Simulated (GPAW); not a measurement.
# Near-edge structure at the P K edge of NbPS (Immm), part 2 of 2

What does one-electron theory with a core hole give for the P K edge of NbPS (Immm)?

GPAW 26.7.0; X-ray absorption from dipole matrix elements to empty bands, plane-wave PAW LDA.

So far. Step 2 (The field without a hole): The mesh shows no gap, so the system is treated as a metal and the core electron is put at the Fermi level (neutral cell).

## (4) Spectrum with XCH, P atom 5

The holes are 6.6 Å apart. In GPAW the data set carries the hole's charge, so charge=0 means a charged cell and charge=-1 a neutral one. The excited electron is kept in the cell, where it fills the lowest empty states and screens the hole. After the field has converged, empty bands are computed with the density fixed and the dipole matrix elements are summed.

The absorber has 1 P at 2.22 Å, 1 P at 2.50 Å and 4 Nb at 2.58 Å (6-fold, site symmetry m2m).

Input file xas.py:

```python
import numpy as np
from ase import Atoms
from ase.parallel import parprint, paropen
from gpaw import GPAW, PW, FermiDirac, Mixer, MixerDif, setup_paths
from gpaw.test import gen
setup_paths.insert(0, '.')
gen('P', name='fch1s', xcname='LDA', corehole=(1, 0, 1), write_xml=True)
from gpaw.mpi import world
world.barrier()

atoms = Atoms('Nb8S8P8',
    cell=[[1.719, 2.3625, 5.94],
     [-6.876, 0, 0],
     [-1.719, -7.0875, 5.94]],
    scaled_positions=[[0.4348, 0.1558, 0.8116],
     [0.9348, 0.4058, 0.3116],
     [0.4348, 0.6558, 0.8116],
     [0.9348, 0.9058, 0.3116],
     [0.5652, 0.8442, 0.1884],
     [0.0652, 0.0942, 0.6884],
     [0.5652, 0.3442, 0.1884],
     [0.0652, 0.5942, 0.6884],
     [0.318, 0.053, 0.106],
     [0.818, 0.303, 0.606],
     [0.318, 0.553, 0.106],
     [0.818, 0.803, 0.606],
     [0.182, 0.197, 0.394],
     [0.682, 0.447, 0.894],
     [0.182, 0.697, 0.394],
     [0.682, 0.947, 0.894],
     [0.8825, 0.19125, 0.1175],
     [0.3825, 0.44125, 0.6175],
     [0.8825, 0.69125, 0.1175],
     [0.3825, 0.94125, 0.6175],
     [0.1175, 0.80875, 0.8825],
     [0.6175, 0.05875, 0.3825],
     [0.1175, 0.30875, 0.8825],
     [0.6175, 0.55875, 0.3825]],
    pbc=True)
atoms.calc = calc = GPAW(legacy_gpaw=True, mode=PW(430), xc='LDA', setups={16: 'fch1s'},
    kpts={'size': (3, 3, 2), 'gamma': True}, occupations=FermiDirac(0.1),
    charge=-1, mixer=Mixer(0.1, 5, 50), maxiter=150,
    convergence={'density': 0.0001}, txt='scf.txt')
energy = atoms.get_potential_energy() + calc.get_reference_energy()
ef = calc.get_fermi_level()
out = dict(energy=energy, fermi=ef, forces=atoms.get_forces().tolist())
parprint(f'all-electron energy {energy:.4f} eV, Fermi level {ef:.4f} eV')
ev = np.array([[calc.get_eigenvalues(k, s) for k in range(len(calc.get_ibz_k_points()))] for s in range(calc.get_number_of_spins())])
out['homo'], out['lumo'], out['counts'] = ev[ev < ef].max(), ev[ev > ef].min(), sorted(set((ev < ef).sum((0, 2)).tolist()))
out['filled'] = (ev[:, 0] < ef).sum(1).tolist()

from ase.units import Ha
from gpaw.xas import dipole_matrix_elements
nb = int(calc.get_number_of_electrons() / 2) + 272
top, nb = nb, nb + 8 + nb // 12
nscf = calc.fixed_density(kpts={'size': (4, 3, 3), 'gamma': True}, nbands=nb,
    convergence={'bands': top, 'eigenstates': 1e-5}, maxiter=60, txt='nscf.txt')
cell = atoms.cell.array
ops = [cell.T @ U.T @ np.linalg.inv(cell.T) for U in nscf.wfs.kd.symmetry.op_scc]
E = np.arange(-6, 34, 0.1)
fwhm = np.interp(E, [4, 25], [0.9, 3.5])
Y, X, zero, highest = 0, 0, 1e9, 1e9
for spin in range(nscf.get_number_of_spins()):
    wfs = nscf.wfs
    A = dipole_matrix_elements(wfs.setups[16])
    eps = np.zeros((wfs.kd.nibzkpts, nb))
    d = np.zeros((3, A.shape[1], wfs.kd.nibzkpts, nb), complex)
    for kpt in wfs.kpt_u:
        if kpt.s == spin and 16 in kpt.P_ani:
            eps[kpt.k] = kpt.eps_n * Ha
            d[:, :, kpt.k] = (kpt.weight * wfs.nspins / 2) ** 0.5 * np.inner(A, kpt.P_ani[16])
    world.sum(eps)
    world.sum(d)
    T = np.einsum('amkn,bmkn->abkn', d, d.conj()).real
    T = sum(np.einsum('ai,ijkn,bj->abkn', R, T, R) for R in ops) / len(ops)
    empty = eps > ef
    zero, highest = min(zero, eps[empty].min()), min(highest, eps[:, top - 1].min())
    lines = [(eps, T, empty)] if spin == 0 else lines + [(eps, T, empty)]
for eps, T, empty in lines:
    f = np.einsum('aakn->akn', T).reshape(3, -1)
    x = eps.ravel() - zero
    w = np.interp(x, E, fwhm) / 2.35482
    g = np.exp(-0.5 * ((E[:, None] - x) / w) ** 2) / (w * (2 * np.pi) ** 0.5)
    Y = Y + (f * empty.ravel()) @ g.T
    X = X + (f * ~empty.ravel()) @ g.T
out.update(E=E.round(2).tolist(), xas=Y.tolist(), xes=X.tolist(), zero=zero, valid=highest - zero, nk=len(eps), nb=nb)
for i in range(0, len(E), 10):
    parprint(f'{E[i]:7.2f}', *(f'{v:10.3e}' for v in Y[:, i]))
import json
with paropen('out.json', 'w') as f:
    json.dump(out, f)
```

Launch:

```console
OMP_NUM_THREADS=1 mpirun -n 4 gpaw python xas.py
```

Numbers of over 12 decimals in the logs are rounded to 6 here.

What it wrote:

```text
Input parameters:
  charge: -1
  convergence: {density: 0.0001}
  kpts: {gamma: True,
         size: (3, 3, 2)}
  maxiter: 150
  mixer: {backend: pulay,
          beta: 0.1,
          method: separate,
          nmaxold: 5,
          weight: 50}
  mode: {ecut: 430.0,
         name: pw}
  occupations: {fixmagmom: False,
                name: fermi-dirac,
                width: 0.1}
  setups: {16: fch1s}

Initialize ...

[... PAW data sets ...]

Reference energy: -988984.197325  # eV

Spin-paired calculation

[... convergence settings ...]
Symmetries present (total): 1
  [... symmetry matrices ...]

18 k-points: 3 x 3 x 2 Monkhorst-Pack grid + [0.000000,0.000000,1/4]
10 k-points in the irreducible part of the Brillouin zone
       k-points in crystal coordinates                weights
   0:     0.00000000    0.00000000    0.00000000          1/18
   1:     0.00000000    0.00000000    0.50000000          1/18
   2:     0.00000000    0.33333333    0.00000000          2/18
   3:     0.00000000    0.33333333    0.50000000          2/18
   4:     0.33333333   -0.33333333    0.00000000          2/18
   5:     0.33333333   -0.33333333    0.50000000          2/18
   6:     0.33333333    0.00000000    0.00000000          2/18
   7:     0.33333333    0.00000000    0.50000000          2/18
   8:     0.33333333    0.33333333    0.00000000          2/18
   9:     0.33333333    0.33333333    0.50000000          2/18

Wave functions: Plane wave expansion
  Cutoff energy: 430.000 eV
  Number of coefficients (min, max): 7793, 7840
  Pulay-stress correction: 0.000000 eV/Ang^3 (de/decut=0.000000)
  Using FFTW library
  Wavefunction extrapolation:
    Improved wavefunction reuse through dual PAW basis

Occupation numbers: Fermi-Dirac:
  width: 0.1000  # eV

Eigensolver
   Davidson(niter=2)

Densities:
  Coarse grid: 32*35*45 grid
  Fine grid: 64*70*90 grid
  Total Charge: 0.000000

Density mixing:
  Method: separate
  Backend: pulay
  Linear mixing parameter: 0.1
  old densities: 5
  Width of damping distribution: 1.1
  Damping of long wavelength oscillations: 50

[... Hamiltonian set-up ...]
Number of atoms: 24
Number of atomic orbitals: 168
Number of bands in calculation: 120
Number of valence electrons: 193
Bands to converge: occupied

... initialized

Initializing position-dependent things.

Density initialized from atomic densities
Creating initial wave functions:
  120 bands from LCAO basis set

        S     SNbS    S Nb
                    P        P
                   P       P
            Nb Nb    Nb Nb
         P       P
       P        P
            NbS    S Nb     S

Atomic positions and initial magnetic moments

Positions:
   0 Nb    -1.719000   -4.725000    7.403616    ( 0.0000,  0.0000,  0.0000)
   1 Nb    -1.719000   -0.000000    7.403616    ( 0.0000,  0.0000,  0.0000)
   2 Nb    -5.157000   -4.725000    7.403616    ( 0.0000,  0.0000,  0.0000)
   3 Nb    -5.157000   -0.000000    7.403616    ( 0.0000,  0.0000,  0.0000)
   4 Nb    -5.157000   -0.000000    4.476384    ( 0.0000,  0.0000,  0.0000)
   5 Nb    -1.719000   -4.725000    4.476384    ( 0.0000,  0.0000,  0.0000)
   6 Nb    -1.719000   -0.000000    4.476384    ( 0.0000,  0.0000,  0.0000)
[...]
21 P      0.000000   -1.252125    5.940000    ( 0.0000,  0.0000,  0.0000)
  22 P     -3.438000   -5.977125    5.940000    ( 0.0000,  0.0000,  0.0000)
  23 P     -3.438000   -1.252125    5.940000    ( 0.0000,  0.0000,  0.0000)

Unit cell:
           periodic     x           y           z      points  spacing
  1. axis:    yes    1.719000    2.362500    5.940000    32     0.1897
  2. axis:    yes   -6.876000    0.000000    0.000000    35     0.1829
  3. axis:    yes   -1.719000   -7.087500    5.940000    45     0.1951

  Lengths:   6.619665   6.876000   9.405914
  Angles:   79.469590  75.504981 105.051123

Effective grid spacing dv^(1/3) = 0.1971

iter:   1  -232.200424
iter:   2  -218.829511   -0.55  -1.00
iter:   3  -211.914493   -0.47  -1.11
iter:   4  -211.250058   -1.11  -1.27
iter:   5  -210.764561   -1.55  -1.36
iter:   6  -211.016317   -1.87  -1.55
iter:   7  -210.583847   -1.98  -1.71
iter:   8  -210.562633   -2.70  -2.01
iter:   9  -210.548727c  -2.83  -2.18
iter:  10  -210.535504c  -3.76  -2.47
iter:  11  -210.532519c  -3.78  -2.69
iter:  12  -210.532839c  -4.91  -3.02
iter:  13  -210.532690c  -4.66  -3.09
iter:  14  -210.532130c  -5.30  -3.36
iter:  15  -210.532070c  -6.19  -3.65
iter:  16  -210.532024c  -6.00  -3.74
iter:  17  -210.531998c  -6.80  -3.93
iter:  18  -210.531982c  -6.81  -4.01c
iter:  19  -210.531973c  -7.17  -4.15c
iter:  20  -210.531973c  -7.77c -4.30c

Converged after 20 iterations.

Dipole moment: (-0.016537, -0.105262, 0.248059) |e|*Ang

Energy contributions relative to reference atoms: (reference = -988984.197325)

Kinetic:        +90.813552
Potential:     -125.093917
External:        +0.000000
XC:            -175.094056
Entropy (-ST):   -0.457659
Local:           -0.928722
SIC:             +0.000000
--------------------------
Free energy:   -210.760803
Extrapolated:  -210.531973

Showing only first 2 kpts
 Kpt  Band  Eigenvalues  Occupancy
  0    94      9.86604    1.96173
  0    95     10.16352    1.44711
  0    96     10.24517    1.07268
  0    97     10.29365    0.83200

  1    94      9.84428    1.96910
  1    95     10.27952    0.90140
  1    96     10.29380    0.83128
[...]
Fermi level: 10.25973

No gap
No difference between direct/indirect transitions

Forces in eV/Ang:
  0 Nb   -0.06507    0.00676    0.25025
  1 Nb   -0.08540    0.04245    0.21605
  2 Nb    0.07716   -0.00168    0.23020
  3 Nb    0.08895    0.00950    0.26165
  4 Nb    0.10583    0.03058   -0.22807
  5 Nb   -0.07987    0.01115   -0.25907
  6 Nb   -0.10775    0.02918   -0.22854
[...]
21 P    -0.00355   -0.07715   -0.01909
 22 P    -0.01153    1.26263   -0.01312
 23 P    -0.00085    0.58409   -0.02124
Scalar-relativistic atomic LDA calculation for P (Phosphorus, Z=15)
Core hole in 1s state (1s occupation: 1.0)
450 radial gridpoints.
|------------------------------------------------|
|------------------------------------------------|
[... the atom generator's iteration count ...]

Energy contributions:
-------------------------
Kinetic:     +261.768075
XC:           -17.966184
Potential:   -505.274962
-------------------------
Total:       -261.473071

state      eigenvalue         ekin         rmax
-----------------------------------------------
1s^1.0 :   -82.316117   109.824186        0.067
2s^2.0 :    -7.841975    17.549438        0.402
2p^6.0 :    -6.203561    17.373857        0.327
3s^2.0 :    -0.984498     2.880452        1.418
3p^3.0 :    -0.625684     2.280322        1.541
-----------------------------------------------
(units: Bohr and Hartree)

Generating PAW setup
Kinetic energy of the core from tauc = 249.749155
Cutoffs:
rc(s)=1.800
rc(p)=1.800
rc(d)=1.800
rc(vbar)=1.620
rc(comp)=1.800
rc(nct)=1.800

Kinetic energy of the core states: 249.166204
Charge: 1.0
Core electrons: 9.0
Valence electrons: 5.0
Pseudo-core charge: 0.082129
Shape function alpha=3.086
Pseudo-electron charge 5.474914
state    eigenvalue         norm
--------------------------------
3s(2) :    -0.984498     1.193424
*s    :     0.015502
3p(3) :    -0.625684     1.001979
*p    :     0.374316
*d    :     0.000000
--------------------------------

Diagonalizing with gridspacing h=0.050

state   all-electron     PAW
-------------------------------
3s:      -0.984498    -0.984928
3p:      -0.625684    -0.626173
*d:                   -0.152187
*f:                   -0.017358
-------------------------------
all-electron energy -989194.7293 eV, Fermi level 10.2597 eV
[...]
31.00  2.875e-06  2.430e-06  3.323e-06
  32.00  2.792e-06  2.275e-06  3.116e-06
  33.00  2.864e-06  2.299e-06  3.020e-06
```

Run time: 14 min. Hardware: 4 MPI ranks of Arm Neoverse V2, shared host; peak memory 0.86 GiB.

The P K spectrum, P atom 5, excited-electron core hole (neutral cell) (energy from the lowest empty level; intensity scaled to a mean of 1 over the first 20 eV; polarised curves are means over the symmetry-equivalent atoms):

```tsv
E (eV)	isotropic	ε ∥ x	ε ∥ y	ε ∥ z
-2.0	0.00	0.00	0.00	0.00
-1.5	0.00	0.00	0.00	0.00
-1.0	0.01	0.00	0.01	0.00
-0.5	0.12	0.07	0.22	0.09
0.0	0.59	0.36	0.87	0.54
0.5	0.85	0.56	1.12	0.86
1.0	0.98	0.71	1.21	1.02
1.5	1.56	1.22	1.64	1.81
2.0	1.82	1.63	1.91	1.93
2.5	1.91	1.99	1.93	1.80
3.0	1.84	1.82	1.92	1.77
3.5	1.77	1.70	2.13	1.47
4.0	1.90	1.79	2.62	1.29
4.5	1.35	1.27	1.78	1.00
5.0	0.85	0.77	1.19	0.61
5.5	0.73	0.58	1.27	0.34
6.0	0.80	0.57	1.52	0.30
6.5	0.91	0.63	1.73	0.37
7.0	0.98	0.66	1.75	0.54
7.5	0.98	0.66	1.53	0.76
8.0	0.92	0.69	1.17	0.90
8.5	0.88	0.84	0.85	0.96
9.0	0.93	1.08	0.66	1.03
9.5	0.99	1.24	0.56	1.16
10.0	0.99	1.22	0.51	1.24
10.5	0.96	1.13	0.51	1.23
11.0	0.91	1.06	0.51	1.16
11.5	0.86	1.02	0.49	1.07
12.0	0.80	0.97	0.45	0.99
12.5	0.76	0.92	0.44	0.92
13.0	0.73	0.86	0.46	0.86
13.5	0.71	0.80	0.52	0.81
14.0	0.70	0.76	0.59	0.75
14.5	0.71	0.74	0.67	0.71
15.0	0.73	0.76	0.74	0.68
15.5	0.75	0.77	0.80	0.67
16.0	0.76	0.77	0.86	0.65
16.5	0.77	0.74	0.93	0.65
17.0	0.79	0.71	1.00	0.66
17.5	0.82	0.69	1.07	0.69
18.0	0.85	0.70	1.11	0.73
18.5	0.88	0.71	1.13	0.79
19.0	0.89	0.73	1.12	0.83
19.5	0.88	0.74	1.07	0.85
20.0	0.86	0.74	0.99	0.85
20.5	0.83	0.73	0.91	0.84
21.0	0.80	0.73	0.85	0.82
21.5	0.78	0.73	0.80	0.80
22.0	0.76	0.74	0.77	0.78
22.5	0.75	0.74	0.75	0.77
23.0	0.74	0.73	0.74	0.76
23.5	0.74	0.73	0.73	0.75
24.0	0.73	0.74	0.72	0.75
24.5	0.73	0.75	0.70	0.75
25.0	0.74	0.78	0.68	0.75
25.5	0.75	0.82	0.66	0.76
26.0	0.76	0.86	0.65	0.77
26.5	0.77	0.89	0.65	0.78
27.0	0.79	0.92	0.66	0.80
27.5	0.81	0.92	0.67	0.82
28.0	0.82	0.92	0.69	0.84
28.5	0.82	0.90	0.69	0.87
29.0	0.81	0.86	0.70	0.88
29.5	0.80	0.82	0.69	0.89
30.0	0.78	0.78	0.67	0.88
30.5	0.75	0.75	0.64	0.86
31.0	0.72	0.72	0.61	0.83
31.5	0.70	0.71	0.58	0.81
```

Main maxima below 24 eV (height): 2.7 eV (1.93), 3.9 eV (1.92), 7.3 eV (0.99), 9.8 eV (1.00) and 19.1 eV (0.89). A K edge sees empty p states on the absorber.

The total-energy difference is 2147.25 eV. One term is added: -15.84 eV, since the hole is spin-paired here and a spin-polarised one costs that much less in the free atom (computed apart). The photon energy is then 2131.41 eV. The functional leaves an error in such absolute values: in the free atom LDA prices this hole 8.5 eV below PBE (computed apart), and PBE is itself good to a few eV.

## (5) Summary of results

- absorber and edge: P K, atom 5 of the ground-state input (counted from 1)
- surroundings: 1 P at 2.22 Å, 1 P at 2.50 Å and 4 Nb at 2.58 Å (6-fold, site symmetry m2m)
- highest intensity below 16 eV: 2.7 eV above the zero, height 1.93
- photon energy of the zero, with the added terms: 2131.4 eV (raw 2147.2 eV; LDA puts this hole about 8 eV below PBE, itself good to a few eV)

**Reading.** The P K edge of atom 5, with 1 P at 2.22 Å, 1 P at 2.50 Å and 4 Nb at 2.58 Å (6-fold, site symmetry m2m), has its highest intensity of the first 16 eV at 2.7 eV above the zero, near 2134 eV in photon energy (LDA puts this hole about 8 eV below PBE, itself good to a few eV), 1.9 times the mean level of the first 20 eV (Gaussian full width 0.9 eV up to 4 eV, rising linearly to 3.5 eV at 25 eV). At the P K edge of atom 5 polarisation matters most near 6.5 eV, where the curves differ by 1.4 on this scale. The unit cell's mesh shows no gap over 0.35 eV. That is right for a metallic compound; for a small-gap or correlated insulator it would be the fault of the functional or of the assumed magnetic order, and the hole would be screened too well. The mesh is coarse (0.33 Å⁻¹ between points), so small maxima may be mesh ripples. Lifetime broadening is put in by hand, and intensities beyond about 20 eV depend on it and on the partial waves; weight that the partial waves miss at high energy is lost. The structure is a published determination, not relaxed.

[Banner, clock and machine lines of the logs are left out without a mark of their own.]

[Logs are printed without paths, hosts, clocks, repeated set-up lines and the standing remarks that a program may print on its own settings, such as how far it seeks lower states.]

[Hosts, paths, dates, database ids (printed as entryN), source tags and the programs' standing remarks are cut or masked in the printed files.]

[Lists of maxima count a maximum above −3 eV only where it reaches 4 % of the highest in the window and stands out from its surroundings by 2 % of it (1.5 % where it reaches 55 %); shoulders and weaker maxima are passed over, and of the rest the first, up to two pre-edge ones and the few strongest are named.]
